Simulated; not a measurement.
## Beyond Born charges in NaCl

Wanted: dynamical quadrupoles and the clamped-ion piezoelectric tensor of NaCl.

Main program and level: unnamed code; DFT PBE, scalar-relativistic, plane waves, norm-conserving pseudopotentials.

The database entry behind the starting cell differs from later determinations by our own check (an axis about 0.4 % short against later determinations), so it need not match the best structure at ambient conditions.

### 1. Set-up

The structure is cubic, space group Fm-3m (No. 225). Conventional cell: a = 5.620 Å, b = 5.620 Å, c = 5.620 Å, α = 90.00°, β = 90.00°, γ = 90.00°. Nearest to Na lie 6 Cl at 2.81 Å. Nearest to Cl lie 6 Na at 2.81 Å. Farther neighbours and most contacts between anions are not listed.

### 2. The cell as tabulated

The cell keeps its given size, so that the results do not carry the functional's error in volume. Symmetry or small forces leave the ions in place.

Contents of input.yaml:

```yaml
crystal:
  lattice:
    - [0.0, 2.81, 2.81]
    - [2.81, 0.0, 2.81]
    - [2.81, 2.81, 0.0]
  atoms:
    - { symbol: Na, position: [0.0, 0.0, 0.0] }
    - { symbol: Cl, position: [0.5, 0.5, 0.5] }
kpoints:
  mp_grid: { grid: [8, 8, 8] }
hamiltonian:
  xc: pbe
  pseudopotentials: { kind: nc }
scf:
  occupations: { method: gaussian, width: 0.02 }
output:
  forces: true
  stress: true
  eigenvalues: true
  populations: true
  write_density: true
  write_potential: true
  elf: true
  volumetric_format: npy
```

Run with:

```bash
> dft run input.yaml --threads 8 --pin off --max-ram 14336MiB --backend cpu --events-out ev --progress --plain --runs-dir out
```

Numbers of over 12 decimals in the logs are rounded to 6 here.

The log of the run:

```text
Engine: dft, aarch64-unknown-linux-gnu
Pseudopotentials: kind: nc
Pseudopotential: Na, nc, valence charge 9, recommended cutoff 1197.300995 eV (normal), Na.nc.paw
Pseudopotential: Cl, nc, valence charge 7, recommended cutoff 789.130201 eV (normal), Cl.nc.paw (PseudoDojo's, or run here from an input of PseudoDojo's)
Functional definition: PBE
  parameter kappa = 0.804
  parameter beta = 0.066725
  exchange = pbe_x(kappa = kappa, mu = beta*pi^2/3)
  correlation = pbe_c(beta = beta)
Crystal: 2 atoms, lattice volume = 44.376 Å³
Basis set: ecut = 1197.300995 eV, 4279 PW (Γ), exchange–correlation on 90×90×90 points (8 copies of the dense FFT grid, shifted against one another)
Bands: 12, of which v1, the nominal top of the filled ones, is band 8 counted from 1 (7 counted from 0)
Symmetry: 48 space group operations
Space group: Fm-3m (ITA 225), of the structure as read, at distance tolerance 3.5e-5 Å
k-points: 29 of 512
Non-local potential: Na, projectors of the file, l = 0: 2, l = 1: 2
Non-local potential: Cl, projectors of the file, l = 0: 2, l = 1: 2, l = 2: 2
Initial density: superposition of atomic densities (chi_scale 0.1, normalization cell, long waves kept (reshape's long-wave potential 0.00 eV rms))
Initial wavefunctions: pseudopotential atomic-orbital guess
Functional: x = pbe(κ = 0.804, μ = 0.219515), c = pbe(β = 0.066725)
SCF iter   1: F=—  HF=-1694.934199 eV  |F-HF|=—  |Δ(HF+E_count)|=         —  Δρ=8.61e-2  dr2=2.20e0  ethr=3.10e-3  ⟨swp⟩=5.8  Hψ=2480  notcnv=0
preconditioner: auto → none  [insulator: Δε(μ)=4.021 eV  Ē_g=12.766 eV  σ=0.020 eV  W_gap=1.00  n_scr=14 (ndim 8)  ℏωp=15.8 eV  f_vac=0.000  D(μ)=0.00/eV (n_scr^D=0)  ε∞_Penn≈2.5]
SCF iter   2: F=—  HF=-1693.846994 eV  |F-HF|=—  |Δ(HF+E_count)|=    1.09e0  Δρ=1.69e-2  dr2=1.15e-1  ethr=3.10e-3  ⟨swp⟩=3.0  Hψ=1042  notcnv=0
SCF iter   3: F=—  HF=-1693.810705 eV  |F-HF|=—  |Δ(HF+E_count)|=   3.63e-2  Δρ=8.21e-3  dr2=1.20e-2  ethr=7.21e-4  ⟨swp⟩=2.6  Hψ=673  notcnv=0
SCF iter   4: F=—  HF=-1693.810693 eV  |F-HF|=—  |Δ(HF+E_count)|=   1.18e-5  Δρ=1.95e-3  dr2=1.01e-3  ethr=7.50e-5  ⟨swp⟩=3.8  Hψ=640  notcnv=0
SCF iter   5: F=—  HF=-1693.811049 eV  |F-HF|=—  |Δ(HF+E_count)|=   3.55e-4  Δρ=2.24e-4  dr2=1.45e-5  ethr=6.31e-6  ⟨swp⟩=2.0  Hψ=580  notcnv=0
SCF iter   6: F=—  HF=-1693.810719 eV  |F-HF|=—  |Δ(HF+E_count)|=   3.30e-4  Δρ=2.80e-5  dr2=3.52e-7  ethr=9.04e-8  ⟨swp⟩=2.3  Hψ=491  notcnv=0
SCF iter   7: F=-1693.810719 eV  HF=-1693.810719 eV  |F-HF|=2.20e-9  |Δ(HF+E_count)|=   1.18e-7  Δρ=3.93e-6  dr2=4.60e-9  ethr=6.25e-10  ⟨swp⟩=11.5  Hψ=2772  notcnv=0
SCF 1 converged in 7 iterations: F = -1693.810719 eV  dr2 = 4.60e-9
SCF converged after 7 iterations
Free energy (F): -1693.810719 eV
Harris-Foulkes:  -1693.810719 eV  (|F-HF|=2.20e-9)
Internal energy: -1693.810719 eV  (E = F + TS)
E sigma→0 (E₀):  -1693.810719 eV
Fermi energy:    3.715544 eV
--- Per-component energies (eV) ---
  E_band       = -234.186483
  E_kinetic    = 911.253032
  E_local      = -1622.462506  (includes V_loc(G=0)·N_el)
  E_nonlocal   = -293.778778
  E_hartree    = 561.434429
  E_xc         = -310.771739
  E_vxc        = -352.067651  (∫ρ·V_xc dr)
  E_ewald      = -939.485157
  E_smearing   = -0.000000  (= −TS)
  E_closure    = -0.000000  (closes the sum)
  Σ components = -1693.810719   (vs F -1693.810719, Δ=0.00e0)
--- Forces (eV/Å), atoms counted from 1 ---
  atom   1  Na    -0.00000000     0.00000000    -0.00000000
  atom   2  Cl     0.00000000    -0.00000000    -0.00000000
  max |Σ_I F_I| component: 5.00e-30 eV/Å
--- Stress (GPa, compression-positive) ---
        1.038824       0.000000      -0.000000
        0.000000       1.038824      -0.000000
        0.000000       0.000000       1.038824
  P = ⅓ Tr σ = 1.0388 GPa (10.388 kbar)
--- Band table (eV; the first three rows and the last of 29) ---
  k-point 0: bands = [... 4 lower, -11.5405, 1.1401, 1.1401, 1.1401, 6.2909, 12.1888, 12.1888, 12.1888]
  k-point 1: bands = [... 4 lower, -11.4925, 0.7666, 1.0986, 1.0986, 6.7905, 11.6719, 12.3806, 12.3806]
  k-point 2: bands = [... 4 lower, -11.3734, 0.0286, 1.0016, 1.0016, 7.7655, 11.1447, 12.4722, 12.4722]
  k-point 28: bands = [... 4 lower, -11.1303, -0.0646, -0.0646, 0.3757, 9.9853, 10.8426, 10.8426, 12.5115]
--- Löwdin populations: 2 sites ---
  site symbol       q [e]
     0     Na      8.3149
     1     Cl      7.6486
  spilling = 0.002281 (of n_electrons = 16.000000)
```

Run time: 0.73 s. Hardware: 8 threads of Arm Neoverse V1, shared host; peak memory 0.47 GiB.

Reading the cycles: dr2 is the Hartree energy of the density residual (eV), the measure of convergence; HF is the Harris–Foulkes estimate of the energy, which meets the free energy F at convergence.

This step gave:

```yaml
free_energy: -1693.8107 eV
pressure: 1.039 GPa
energy_per_atom: -846.9054 eV
volume_per_atom: 22.19 Å³
vbm_k: 0, 0, 0
cbm_k: 0, 0, 0
gap_on_the_ground_state_mesh: 5.151 eV
direct_gap_on_the_ground_state_mesh: 5.151 eV
```

ELF in the ac plane of the conventional cell at fractional y = 0.000, with atoms of Na and Cl within 0.2 Å of it. It is the smooth field of the valence electrons, not physical close to the nuclei.

Values, 16 rows by 16 columns, each cell a mean:
```
0.74 0.78 0.28 0.08 0.54 0.84 0.83 0.43 0.27 0.71 0.86 0.74 0.25 0.10 0.59 0.77
0.65 0.43 0.09 0.07 0.46 0.77 0.86 0.83 0.81 0.86 0.83 0.65 0.20 0.04 0.27 0.59
0.11 0.06 0.02 0.04 0.25 0.59 0.77 0.84 0.84 0.81 0.70 0.42 0.10 0.02 0.04 0.10
0.25 0.24 0.16 0.06 0.07 0.25 0.46 0.54 0.55 0.51 0.35 0.13 0.04 0.10 0.20 0.25
0.75 0.70 0.55 0.26 0.06 0.04 0.07 0.08 0.09 0.08 0.05 0.03 0.13 0.42 0.65 0.74
0.86 0.85 0.78 0.55 0.16 0.02 0.09 0.28 0.33 0.19 0.04 0.05 0.35 0.70 0.83 0.86
0.59 0.80 0.85 0.70 0.24 0.06 0.43 0.78 0.79 0.64 0.19 0.08 0.51 0.81 0.86 0.71
0.10 0.59 0.86 0.75 0.25 0.11 0.65 0.74 0.49 0.79 0.33 0.09 0.55 0.84 0.81 0.27
0.27 0.71 0.86 0.74 0.25 0.10 0.59 0.77 0.74 0.78 0.28 0.08 0.54 0.84 0.83 0.43
0.81 0.86 0.83 0.65 0.20 0.04 0.27 0.59 0.65 0.43 0.09 0.07 0.46 0.77 0.86 0.83
0.84 0.81 0.70 0.42 0.10 0.02 0.04 0.10 0.11 0.06 0.02 0.04 0.25 0.59 0.77 0.84
0.55 0.51 0.35 0.13 0.04 0.10 0.20 0.25 0.25 0.24 0.16 0.06 0.07 0.25 0.46 0.54
0.09 0.08 0.05 0.03 0.13 0.42 0.65 0.74 0.75 0.70 0.55 0.26 0.06 0.04 0.07 0.08
0.33 0.19 0.04 0.05 0.35 0.70 0.83 0.86 0.86 0.85 0.78 0.55 0.16 0.02 0.09 0.28
0.79 0.64 0.19 0.08 0.51 0.81 0.86 0.71 0.59 0.80 0.85 0.70 0.24 0.06 0.43 0.78
0.49 0.79 0.33 0.09 0.55 0.84 0.81 0.27 0.10 0.59 0.86 0.75 0.25 0.11 0.65 0.74
```
Columns run along a (5.6 Å), rows up along c (5.6 Å), edges of the conventional cell, whose origin can differ from the input's. Atoms in or near the plane, at fractional coordinates: Na at (0.00, 0.00), Na at (0.50, 0.50), Cl at (0.50, 0.00), Cl at (0.00, 0.50).

Electrostatic potential energy in the ac plane of the conventional cell at fractional y = 0.000, with atoms of Na and Cl within 0.2 Å of it. With pseudopotentials it is smooth inside the atoms' cores, unlike the true potential.

Values in eV, 16 rows by 16 columns, each cell a mean:
```
-69 -31  -2   4   5   0 -29 -87 -96 -59  -9   4   5   2 -13 -54
-18  -6   2   5   6   4  -6 -29 -37 -16   1   6   6   3  -1 -13
  1   3   5   6   7   7   4   0  -1   2   6   7   7   5   3   2
  5   5   6   7   7   7   6   5   5   6   7   7   7   7   6   5
  4   5   7   7   7   6   5   4   4   4   6   7   7   7   6   4
-12  -4   4   7   6   5   2  -2  -4   0   3   6   7   6   1  -9
-71 -35  -4   5   5   3  -6 -31 -40 -17   0   4   6   2 -16 -59
-99 -71 -12   4   5   1 -18 -69 -87 -40  -4   4   5  -1 -37 -96
-96 -59  -9   4   5   2 -13 -54 -69 -31  -2   4   5   0 -29 -87
-37 -16   1   6   6   3  -1 -13 -18  -6   2   5   6   4  -6 -29
 -1   2   6   7   7   5   3   2   1   3   5   6   7   7   4   0
  5   6   7   7   7   7   6   5   5   5   6   7   7   7   6   5
  4   4   6   7   7   7   6   4   4   5   7   7   7   6   5   4
 -4   0   3   6   7   6   1  -9 -12  -4   4   7   6   5   2  -2
-40 -17   0   4   6   2 -16 -59 -71 -35  -4   5   5   3  -6 -31
-87 -40  -4   4   5  -1 -37 -96 -99 -71 -12   4   5   1 -18 -69
```
Columns run along a (5.6 Å; values clipped at the 3rd and 97th percentile), rows up along c (5.6 Å), edges of the conventional cell, whose origin can differ from the input's. Atoms in or near the plane, at fractional coordinates: Na at (0.00, 0.00), Na at (0.50, 0.50), Cl at (0.50, 0.00), Cl at (0.00, 0.50).

Valence density in the ac plane of the conventional cell at fractional y = 0.000, with atoms of Na and Cl within 0.2 Å of it. It is the smooth field of the valence electrons, not physical close to the nuclei.

Values in e/Å³, 16 rows by 16 columns, each cell a mean:
```
14  5  0  0  0  1  1  1  1  2  1  0  0  0  1 10
 2  1  0  0  0  0  1  1  2  1  1  0  0  0  0  1
 0  0  0  0  0  0  0  1  1  0  0  0  0  0  0  0
 0  0  0  0  0  0  0  0  0  0  0  0  0  0  0  0
 0  0  0  0  0  0  0  0  0  0  0  0  0  0  0  0
 1  1  0  0  0  0  0  0  0  0  0  0  0  0  1  1
 2  2  1  0  0  0  1  5  7  2  0  0  0  0  1  2
 0  2  1  0  0  0  2 14 16  7  0  0  0  1  2  1
 1  2  1  0  0  0  1 10 14  5  0  0  0  1  1  1
 2  1  1  0  0  0  0  1  2  1  0  0  0  0  1  1
 1  0  0  0  0  0  0  0  0  0  0  0  0  0  0  1
 0  0  0  0  0  0  0  0  0  0  0  0  0  0  0  0
 0  0  0  0  0  0  0  0  0  0  0  0  0  0  0  0
 0  0  0  0  0  0  1  1  1  1  0  0  0  0  0  0
 7  2  0  0  0  0  1  2  2  2  1  0  0  0  1  5
16  7  0  0  0  1  2  1  0  2  1  0  0  0  2 14
```
Columns run along a (5.6 Å), rows up along c (5.6 Å), edges of the conventional cell, whose origin can differ from the input's. Atoms in or near the plane, at fractional coordinates: Na at (0.00, 0.00), Na at (0.50, 0.50), Cl at (0.50, 0.00), Cl at (0.00, 0.50).

### 3. Dynamical quadrupoles, k-mesh 8×8×8

Beyond the dipole, a moving atom induces a quadrupole, which enters the long-range coupling of acoustic modes.

input.yaml, the sections that differ from step 2:

```yaml
scf:
  occupations: { method: fixed }
output:
  eigenvalues: true
phonons:
  method: dfpt
  dielectric: true
  rigid_motions: translations
  dynamical_quadrupoles: true
# crystal, kpoints, hamiltonian: as in step 2
```

The log of the run:

```text
[...]
Crystal: 2 atoms, lattice volume = 44.376 Å³
Basis set: ecut = 1197.300995 eV, 4279 PW (Γ), exchange–correlation on 90×90×90 points (8 copies of the dense FFT grid, shifted against one another)
Bands: 12, of which v1, the nominal top of the filled ones, is band 8 counted from 1 (7 counted from 0)
Symmetry: 48 space group operations
k-points: 59 of 512 (irreducible under 8 space group operations, time reversal used)
[...]
SCF iter   1: F=—  HF=-1694.933844 eV  |F-HF|=—  |Δ(HF+E_count)|=         —  Δρ=8.61e-2  dr2=2.20e0  ethr=3.10e-3  ⟨swp⟩=5.0  Hψ=3874  notcnv=0  defer=66
[...]
SCF iter   9: F=-1693.810719 eV  HF=-1693.810719 eV  |F-HF|=4.55e-13  |Δ(HF+E_count)|=  3.14e-11  Δρ=8.14e-8  dr2=1.65e-12  ethr=1.00e-12  ⟨swp⟩=6.5  Hψ=3065  notcnv=0
SCF 1 converged in 9 iterations: F = -1693.810719 eV  dr2 = 1.65e-12
DFPT response loops at Γ: preconditioner auto → none (the input reference at scf.mixing.eps_inf says where Resta's filter doesn't serve); β = 0.50; Broyden in place of MSR1
SCF converged after 9 iterations
Free energy (F): -1693.810719 eV
[...]
Internal energy: -1693.810719 eV  (E = F + TS)
E sigma→0 (E₀):  -1693.810719 eV
Fermi energy:    1.140077 eV
[...]
--- Band table (eV; the first three rows and the last of 59) ---
  k-point 0: bands = [... 4 lower, -11.5405, 1.1401, 1.1401, 1.1401, 6.2909, 12.1887, 12.1887, 12.1887]
  k-point 1: bands = [... 4 lower, -11.4926, 0.7665, 1.0986, 1.0986, 6.7905, 11.6719, 12.3806, 12.3806]
  k-point 2: bands = [... 4 lower, -11.3735, 0.0286, 1.0016, 1.0016, 7.7655, 11.1447, 12.4722, 12.4722]
  k-point 58: bands = [... 4 lower, -11.1304, -0.0646, -0.0646, 0.3757, 9.9853, 10.8426, 10.8426, 12.5115]
--- Phonons (Γ-DFPT): 2 representative perturbations + reference, on 59 of 512 k-points (Σ response iterations 11) ---
  k mesh reduced under 8 symmetry operations, with k and −k counted as one. Each operation leaves every solved perturbation unchanged. A smaller set is not considered because the run solves the response to a homogeneous field
  ASR residual: 2.573e-2 → 0.000e0 eV/Å²; symmetrization residual: 2.339e-5 eV/Å²
  ASR residual per site (eV/Å²): 2.57e-2 6.23e-5
  Γ frequencies (cm⁻¹): 0.00 0.00 0.00 167.73 167.73 167.73
  ε∞ (high-frequency dielectric tensor):
        2.520637    -0.000000    -0.000000
        0.000000     2.520637    -0.000000
       -0.000000    -0.000000     2.520637
  ε⁰ (static dielectric tensor: ions relaxed, cell fixed):
        5.922709    -0.000000    -0.000000
       -0.000000     5.922709    -0.000000
       -0.000000    -0.000000     5.922709
  ε⁰ − ε∞ (ionic part):
        3.402072    -0.000000    -0.000000
       -0.000000     3.402072     0.000000
       -0.000000     0.000000     3.402072
  softest optical mode at Γ: 167.73 cm⁻¹; the repairs (sum rule, projections) moved no ω² at Γ by more than (17.49 cm⁻¹)²
  Born effective charges Z* (e; rows j = field, columns β = displacement):
    site 0:
         1.09718   -0.00000    0.00000
        -0.00000    1.09718   -0.00000
        -0.00000   -0.00000    1.09718
    site 1:
        -1.09718    0.00000   -0.00000
         0.00000   -1.09718    0.00000
         0.00000    0.00000   -1.09718
  Z* charge neutrality: 3.986e-5 e pre-enforcement
  k-mesh period / interband length: 31.8 Å / 1.28 Å = 24.86 at k = (0.0000, 0.0000, 0.0000), direct gap 5.151 eV — 14 or more, which is no proof of convergence
  optical modes at Γ without the LO–TO term, one row a degenerate level:
      ω (cm⁻¹)  modes    IR ((D/Å)²/amu)
        167.73      3             5.9744
  optical modes at Γ + LO–TO along q̂ = [1.0000, 0.0000, 0.0000]:
      ω (cm⁻¹)  modes    IR ((D/Å)²/amu)
        167.73      2             3.9830
        257.11      1             1.9915
  optical modes at Γ + LO–TO along q̂ = [0.0000, 1.0000, 0.0000]:
      ω (cm⁻¹)  modes    IR ((D/Å)²/amu)
        167.73      2             3.9830
        257.11      1             1.9915
  optical modes at Γ + LO–TO along q̂ = [0.0000, 0.0000, 1.0000]:
      ω (cm⁻¹)  modes    IR ((D/Å)²/amu)
        167.73      2             3.9830
        257.11      1             1.9915
  Dynamical quadrupoles Q (e·Å), at zero macroscopic field:
    site 0          xx        yy        zz        yz        xz        xy
      x         0.0000    0.0000    0.0000    0.0000    0.0000    0.0000
      y         0.0000    0.0000    0.0000    0.0000    0.0000    0.0000
      z         0.0000    0.0000    0.0000    0.0000    0.0000    0.0000
    site 1          xx        yy        zz        yz        xz        xy
      x         0.0000    0.0000    0.0000    0.0000    0.0000    0.0000
      y         0.0000    0.0000    0.0000    0.0000    0.0000    0.0000
      z         0.0000    0.0000    0.0000    0.0000    0.0000    0.0000
  Q's dependence on the step in q: 0.00e0 e·Å; a scale of what the loops' stops leave: 0.00e0 e·Å; fit residual: 0.00e0 e·Å
  Clamped-ion proper piezoelectric tensor, from the sum of Q over the cell (C/m²):
                    xx        yy        zz        yz        xz        xy
      x        0.00000   0.00000   0.00000   0.00000   0.00000   0.00000
      y        0.00000   0.00000   0.00000   0.00000   0.00000   0.00000
      z        0.00000   0.00000   0.00000   0.00000   0.00000   0.00000
```

Elapsed: 8.8 s, on 8 threads; peak memory 0.81 GiB.

Numbers from this step:

| Quantity | Value |
| --- | --- |
| Γ frequencies | 0, 0, 0, 167.7, 167.7, 167.7 cm⁻¹ (negative: imaginary), no LO-TO term |
| point group | m-3m |

ε∞:

```
2.52 0.00 0.00
0.00 2.52 0.00
0.00 0.00 2.52
```

Born charge (rows field, columns displacement) (e), principal values of the symmetric part by kind of site:

```
atom  atoms with these values    low  middle   high   mean
 Na1                        1   1.10    1.10   1.10   1.10
 Cl2                        1  -1.10   -1.10  -1.10  -1.10
```

In full for Cl2:

```
-1.10  0.00  0.00
 0.00 -1.10  0.00
 0.00  0.00 -1.10
```

ε₀ (ions relaxed, fixed cell):

```
5.92 0.00 0.00
0.00 5.92 0.00
0.00 0.00 5.92
```

No LO-TO term; unit eigenvectors of the mass-weighted matrix. The modes at Γ (shares of kinetic energy by element, %):

```
mode  frequency (cm⁻¹)  symmetry  Na %  Cl %
   1               0.0       T1u    39    61
   2               0.0       T1u    39    61
   3               0.0       T1u    39    61
   4             167.7       T1u    61    39
   5             167.7       T1u    61    39
   6             167.7       T1u    61    39
```

Displacements in mode 5 (167.7 cm⁻¹), the largest set to 1:
```
Na1  0.00  0.00  1.00
Cl2  0.00  0.00 -0.65
```

Transverse modes. Infrared lines, with heights relative to the strongest:

```
position (cm⁻¹)  label  IR intensity ((D/A)^2/amu), degenerate modes summed, relative
            168    T1u                                                            100
```

Lorentz oscillators from the run's modes, damping 2 % of each frequency (typed, at least 3 cm⁻¹). The reflectivity, E along x by wavenumber; read off at these points:

```
wavenumber (cm⁻¹)  reflectivity, E along x
             10.0                    0.175
             20.0                    0.176
             30.0                    0.178
             40.0                     0.18
             50.0                    0.183
             60.0                    0.188
             70.0                    0.194
             80.0                    0.202
             90.0                    0.211
            100.0                    0.224
            110.0                    0.239
            120.0                     0.26
            130.0                    0.289
            140.0                    0.330
            150.0                    0.397
            160.0                    0.529
            170.0                    0.875
            180.0                    0.935
            190.0                    0.942
            198.5                    0.943
            200.0                    0.942
            210.0                    0.939
            220.0                    0.930
            230.0                    0.915
            240.0                    0.887
            250.0                    0.811
            260.0                    0.271
            270.0                    0.056
            280.0                   0.0150
            290.0                  0.00295
            300.0                        0
            310.0                    0.001
```

Quadrupole components over 0.05 e·Å (displacement β, moment γδ):

```
atom  β  γδ  Q (e·Å)
```

The ε∞ is isotropic, 2.52. Mean Born charge (rows field, columns displacement): Na1 1.10, Cl2 -1.10 e.

[end of part 1 of 2]

[Launcher and loader lines and one remark on files are left out of these logs.]

[Logs are printed without paths, hosts, clocks, repeated set-up lines and the standing remarks that a program may print on its own settings, such as how far it seeks lower states.]

[Hosts, paths, dates, database ids (printed as entryN), source tags and the programs' standing remarks are cut or masked in the printed files.]
